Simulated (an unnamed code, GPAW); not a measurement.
## Accuracy in the optics of CdI2 (model structure)

Settings are changed, step by step, from a base run on CdI2 (model structure). The structure is a model built here, which may or may not match a known phase. The cell is first relaxed with the unnamed code.

Main program and level: GPAW 26.7.0; DFT, revPBE, plane-wave PAW (GPAW data sets), scalar-relativistic, RPA, optical limit.

Most raw output is cut from this account.

## 1. Set-up

The cell holds 3 atoms: 2 I and 1 Cd. Its edges and angles: a = 4.302 Å, b = 4.302 Å, c = 30.578 Å, α = 90.0°, β = 90.0°, γ = 60.0°. All Br replaced by I in a single layer of CdBr2. Vacuum lies along c. The height across the vacuum is the one that the program set for its solve, not the one typed.

## 2. Relaxation

The structure was built or cut out here, so it is relaxed before any spectrum is computed.

This step: DFT, revPBE, plane-wave PAW, default files, scalar-relativistic, relaxation (unnamed code).

The input, input.yaml:

```yaml
crystal:
  lattice:
    - [4.3017968742, 0.0, 0.0]
    - [2.1508984371, 3.725465375, 0.0]
    - [0.0, 0.0, 19.11166667]
  atoms:
    - { symbol: I, position: [0.0, 0.0, 0.58865788] }
    - { symbol: I, position: [0.3333333333, 0.3333333333, 0.41134212] }
    - { symbol: Cd, position: [0.6666666667, 0.6666666667, 0.5] }
  periodic: [true, true, false]
kpoints:
  mp_grid: { grid: [6, 6, 1] }
scf:
  occupations: { method: fermi_dirac, width: 0.05 }
hamiltonian:
  xc: revpbe
output:
  forces: true
  stress: true
relax:
  f_tol: 0.02
  max_steps: 50
  cell: {}
```

On the command line:

```sh
dft run input.yaml --threads 1 --pin off --max-ram 4096MiB --backend cpu --events-out ev --progress --plain --runs-dir out
```

Wall time 31 s (1 thread of Arm Neoverse V2, shared host); peak memory 0.61 GiB.

With the open boundary the program solves in a cell lengthened to 30.6 Å along the normal; volumes below are of that cell.

Step by step:

```
step  energy less that of the first step (eV)  largest force component (eV/Å)  volume (Å³)
   1                                   0.0000                          0.3185       490.04
   2                                  -0.0244                          0.1495       496.76
   3                                  -0.0344                          0.0292       502.67
   4                                  -0.0375                          0.0147       510.36
   5                                  -0.0377                          0.0018       512.91
  6*                                  -0.0384                          0.0018       512.91
```

Relaxation steps marked * repeat the geometry before them on a plane-wave basis chosen anew for their cell, so energy and pressure can jump there.

Forces are held to the 12 operations that the run works with; a distortion that breaks them can't arise in this run.

```
cell as run  before  after  change
      a (Å)   4.302  4.401  +2.3 %
      b (Å)   4.302  4.401  +2.3 %
```

The atoms that moved most (Å, along periodic axes as changes of fractional coordinates times the final cell, across vacuum about the mean position):

```
atom     dx     dy      dz  length
  I1  0.000  0.000   0.028   0.028
  I2  0.000  0.000  -0.028   0.028
```

Final coordinates:

```
I Cd
1.0
     4.40103    0.00000    0.00000
     2.20051    3.81140    0.00000
     0.00000    0.00000   30.57760
I Cd
2 1
Cartesian
  0.0000 0.0000 11.2785
  2.2005 1.2705 7.8332
  4.4010 2.5409 9.5558
```

The relaxation ends with a largest force component of 0.0018 eV/Å.

## 3. Ground state

First the ground state: is it a metal or has it a gap?

This step: DFT, revPBE, plane-wave PAW (GPAW data sets), scalar-relativistic, ground state (GPAW 26.7.0).

The cell differs from the one that the last finished run ended in (c 30.578 → 19.112 Å).

The input, gs.py:

```python
from ase import Atoms
from ase.dft.bandgap import bandgap
from gpaw import GPAW, PW, FermiDirac

atoms = Atoms(['I', 'I', 'Cd'],
              cell=[[4.401025774111, 0.000000000029, 0.000000000000],
                    [2.200512887031, 3.811400123105, 0.000000000000],
                    [0.000000000000, 0.000000000000, 19.111666670000]],
              scaled_positions=[[1.000000000000, 1.000000000000, 0.590137095200],
                                [0.333333333333, 0.333333333333, 0.409862904800],
                                [0.666666666667, 0.666666666667, 0.500000000000]],
              pbc=[True, True, False])
atoms.calc = GPAW(mode=PW(500), xc='revPBE', kpts={'size': (6, 6, 1), 'gamma': True},
                  occupations=FermiDirac(0.05), maxiter=150, txt='gs.txt')
print('energy (eV)', atoms.get_potential_energy())
print('Fermi level (eV)', atoms.calc.get_fermi_level())
print('valence electrons', atoms.calc.get_number_of_electrons())
print('gap (eV)', bandgap(atoms.calc, output=None)[0])
print('direct gap (eV)', bandgap(atoms.calc, direct=True, output=None)[0])
atoms.calc.write('gs.gpw')
```

On the command line:

```sh
OMP_NUM_THREADS=1 python gs.py
```

This step gave:

| Item | Value |
| --- | --- |
| energy | -4.982 eV |
| Fermi energy | -1.890 eV |
| gap on the k-mesh | 2.552 eV |
| direct gap on the mesh | 2.684 eV |
| electrons | 26 |

There is a gap, 2.55 eV on this mesh (points off the mesh can give less), so no carriers' term is needed.

## 4. Bands for the response

At the fixed density, many empty bands are solved on the mesh of the response, since the spectrum sums over them.

This step: DFT, revPBE, plane-wave PAW (GPAW data sets), scalar-relativistic, bands at fixed density (GPAW 26.7.0).

The input, nscf.py:

```python
from ase.dft.bandgap import bandgap
from gpaw import GPAW, FermiDirac

calc = GPAW('gs.gpw').fixed_density(kpts={'size': (18, 18, 1), 'gamma': True}, nbands=66, convergence={'bands': 60},
                                    occupations=FermiDirac(0.001), txt='nscf.txt')
print('gap (eV)', bandgap(calc, output=None)[0])
print('direct gap (eV)', bandgap(calc, direct=True, output=None)[0])
print('top band over the Fermi level (eV)', min(calc.get_eigenvalues(kpt=k)[59] for k in range(len(calc.get_ibz_k_points()))) - calc.get_fermi_level())
calc.write('full.gpw', mode='all')
```

On the command line:

```sh
OMP_NUM_THREADS=1 python nscf.py
```

This step gave:

* gap on the k-mesh: 2.546 eV

## 5. Dielectric function, RPA

Transitions between filled and empty bands, summed over the zone, give the optical response, so mesh, band count and broadening shape it.

The induced potential is part of this response.

This step: DFT, revPBE, plane-wave PAW (GPAW data sets), scalar-relativistic, RPA, optical limit (GPAW 26.7.0).

The input, df.py:

```python
from gpaw.response.df import DielectricFunction

df = DielectricFunction('full.gpw', frequencies={'type': 'nonlinear', 'domega0': 0.03, 'omega2': 8},
                        ecut=50,
                        eta=0.2,
                        nbands=60,
                        truncation='2D',
                        txt='df.txt')
for direction in ['x', 'z']:
    df.get_polarizability(xc='RPA', direction=direction, filename=f'df_{direction}.csv')
```

On the command line:

```sh
OMP_NUM_THREADS=1 python df.py
```

This step gave:

| Quantity | Value |
| --- | --- |
| static polarisability along x | 2.04 Å |
| strongest absorbance peak | 5.496 eV |
| peak absorbance | 10.93 % |

The absorbance of the free sheet, E ∥ x has structure finer than the step of the table below, so its rows give means over 0.5 eV, whole bins alone (the curve runs from 0 to 15.0 eV). Peaks (eV: height): 3.94: 7.64, 5.51: 10.9, 6.76: 9.47.

Values under the direct gap are tails of Lorentzian lines. Table of absorbance of the free sheet, E ∥ x by photon energy; means over each step:

```
photon energy (eV)  absorbance of the free sheet, E ∥ x (%)
               0.5                                  0.00573
               1.0                                   0.0237
               1.5                                   0.0628
               2.0                                    0.151
               2.5                                    0.431
               3.0                                     1.85
               3.5                                     4.30
               4.0                                     7.09
               4.5                                     5.93
               5.0                                     7.67
               5.5                                     10.3
               6.0                                     8.23
               6.5                                     8.62
               7.0                                     9.19
               7.5                                     8.73
               8.0                                     7.40
               8.5                                     7.87
               9.0                                     7.16
               9.5                                     6.15
              10.0                                     5.75
              10.5                                     5.52
              11.0                                     5.17
              11.5                                     4.78
              12.0                                     4.54
              12.5                                     4.45
              13.0                                     4.23
              13.5                                     4.23
              14.0                                     4.02
              14.5                                     4.05
```

## 6. Scissors of 1.5 eV

The gap is opened by hand; the transitions move up and the static response falls.

df.py, as its differences from that of step 5:

```diff
@@ -7,4 +7,5 @@
                         truncation='2D',
+                        eshift=1.5,
                         txt='df.txt')
-for direction in ['x', 'z']:
+for direction in ['x']:
     df.get_polarizability(xc='RPA', direction=direction, filename=f'df_{direction}.csv')
```

On the command line:

```sh
OMP_NUM_THREADS=1 python df.py
```

This step gave:

```
static polarisability along x : 1.63 Å
strongest absorbance peak     : 6.990 eV
peak absorbance               : 13.60 %
```

The absorbance of the free sheet has structure finer than the step of the table below, so its rows give means over 0.5 eV, whole bins alone (the curve runs from 0 to 15.0 eV). Peaks (eV: height): base run 3.94: 7.64, 5.51: 10.9, 6.76: 9.47; scissors of 1.5 eV 5.42: 10.3, 6.99: 13.6, 8.27: 11.4.

The runs together. Absorbance of the free sheet against photon energy; means over each step:

```
photon energy (eV)  base run (%)  scissors of 1.5 eV (%)
               0.5       0.00573                 0.00238
               1.0        0.0237                 0.00935
               1.5        0.0628                  0.0224
               2.0         0.151                  0.0444
               2.5         0.431                  0.0813
               3.0          1.85                   0.147
               3.5          4.30                   0.285
               4.0          7.09                   0.707
               4.5          5.93                    2.75
               5.0          7.67                    6.05
               5.5          10.3                    9.56
               6.0          8.23                    7.85
               6.5          8.62                    9.84
               7.0          9.19                    12.8
               7.5          8.73                    10.2
               8.0          7.40                    10.5
               8.5          7.87                    11.1
               9.0          7.16                    10.4
               9.5          6.15                    8.79
              10.0          5.75                    9.25
              10.5          5.52                    8.37
              11.0          5.17                    7.16
              11.5          4.78                    6.67
              12.0          4.54                    6.38
              12.5          4.45                    5.96
              13.0          4.23                    5.50
              13.5          4.23                    5.20
              14.0          4.02                    5.06
              14.5          4.05                    4.79
```

The static polarisability goes from 2.04 to 1.63 Å and the strongest peak goes from 5.50 to 6.99 eV.

## 7. Fewer bands

Transitions reach only as high as the empty bands summed, and the bands left out also lower the static response.

df.py, as its differences from that of step 6:

```diff
@@ -5,5 +5,4 @@
                         eta=0.2,
-                        nbands=60,
+                        nbands=28,
                         truncation='2D',
-                        eshift=1.5,
                         txt='df.txt')
```

On the command line:

```sh
OMP_NUM_THREADS=1 python df.py
```

This step gave:

```
static polarisability along x : 2.005 Å
strongest absorbance peak     : 5.497 eV
peak absorbance               : 10.99 %
```

The runs together. Absorbance of the free sheet against photon energy; read off at these points:

```
photon energy (eV)  base run (%)  fewer bands (%)
              0.00             0                0
              0.50       0.00522          0.00518
              1.00        0.0229           0.0227
              1.50        0.0610           0.0605
              2.00         0.145            0.144
              2.50         0.393            0.388
              3.00          1.82             1.79
              3.50          4.16             4.09
              3.94          7.64             7.49
              4.00          7.48             7.35
              4.50          5.77             5.68
              5.00          7.56             7.41
              5.50          10.9             11.0
              6.00          8.24             8.26
              6.50          8.69             8.56
              6.76          9.47                -
              7.00          8.97                -
              7.50          8.81                -
              8.00          7.20                -
              8.39          8.08                -
              8.50          7.91                -
              9.00          7.15                -
              9.50          6.09                -
             10.00          5.76                -
             10.50          5.59                -
             11.00          5.23                -
             11.50          4.79                -
             12.00          4.53                -
             12.50          4.48                -
             13.00          4.17                -
             13.50          4.26                -
             14.00          3.98                -
             14.50          4.06                -
```

The static polarisability goes from 2.04 to 2.01 Å and the strongest peak stays at 5.50 eV.

## 8. Local-field cutoff, 20 eV

The size of the dielectric matrix is changed.

The input, df.py:

```python
from gpaw.response.df import DielectricFunction

df = DielectricFunction('full.gpw', frequencies={'type': 'nonlinear', 'domega0': 0.03, 'omega2': 8},
                        ecut=20,
                        eta=0.2,
                        nbands=60,
                        truncation='2D',
                        txt='df.txt')
for direction in ['z']:
    df.get_polarizability(xc='RPA', direction=direction, filename=f'df_{direction}.csv')
```

On the command line:

```sh
OMP_NUM_THREADS=1 python df.py
```

The local-field cutoff is low, so local fields may not be converged.

The Im polarisability per area has structure finer than the step of the table below, so its rows give means over 0.5 eV, whole bins alone (the curve runs from 0 to 15.0 eV). Peaks (eV: height): base run 12.10: 0.587; local-field cutoff, 20 eV 12.10: 0.565.

The runs together. Im polarisability per area against photon energy; means over each step:

```
photon energy (eV)  base run (Å)  local-field cutoff, 20 eV (Å)
               0.5        5.2e-4                         5.2e-4
               1.0       0.00107                        0.00107
               1.5       0.00169                        0.00169
               2.0       0.00247                        0.00249
               2.5       0.00368                        0.00373
               3.0       0.00675                        0.00709
               3.5        0.0181                         0.0190
               4.0        0.0294                         0.0283
               4.5        0.0369                         0.0363
               5.0        0.0253                         0.0263
               5.5        0.0336                         0.0344
               6.0        0.0616                         0.0642
               6.5        0.0774                         0.0767
               7.0        0.0928                         0.0908
               7.5         0.110                          0.112
               8.0         0.170                          0.171
               8.5         0.208                          0.201
               9.0         0.193                          0.179
               9.5         0.171                          0.162
              10.0         0.190                          0.186
              10.5         0.236                          0.235
              11.0         0.331                          0.330
              11.5         0.453                          0.447
              12.0         0.567                          0.549
              12.5         0.501                          0.478
              13.0         0.446                          0.431
              13.5         0.490                          0.471
              14.0         0.494                          0.468
              14.5         0.457                          0.447
```

## 9. Runs side by side

Missteps, static runs and runs along another axis are left out of this table.

The series side by side:

```
no.                       run  static polarisability along x (Å)
  1  dielectric function, RPA                               2.04
  2        scissors of 1.5 eV                               1.63
  3               fewer bands                              2.005
```

## 10. Outcome

```yaml
static_polarisability_along_x: 2.04 Å
strongest_absorbance_peak: 5.50 eV
peak_absorbance: 10.9 %
```

The static polarisability moves most in “scissors of 1.5 eV” (-20 %) and “fewer bands” (-2 %). In the base run the highest peak of the absorbance is 10.9 % of normally incident light, at 5.50 eV (E ∥ x, up to 15 eV). Across the runs of step 9 the static polarisability along x runs from 1.63 Å (scissors of 1.5 eV) to 2.04 Å (dielectric function, RPA). Excitons and phonon-assisted transitions are missing; revPBE gaps are as a rule too small, which pulls the onset down and the polarisability up. Spin-orbit coupling is left out although heavy atoms are present. The sum runs over mesh points, so small or evenly spaced maxima can still be ripples of the mesh. GPAW gives the polarisability directly, with the Coulomb interaction cut off across the sheet. In this version of GPAW the matrix elements of the optical limit are incomplete, which can lower ε − 1 by up to a tenth where first-row anions or d states rule, and shift it by more in d metals.

[Machine, clock and banner lines and Python warnings are left out of the logs.]

[Logs are printed without paths, hosts, clocks, repeated set-up lines and the standing remarks that a program may print on its own settings, such as how far it seeks lower states.]

[Hosts, paths, dates, database ids (printed as entryN), source tags and the programs' standing remarks are cut or masked in the printed files.]
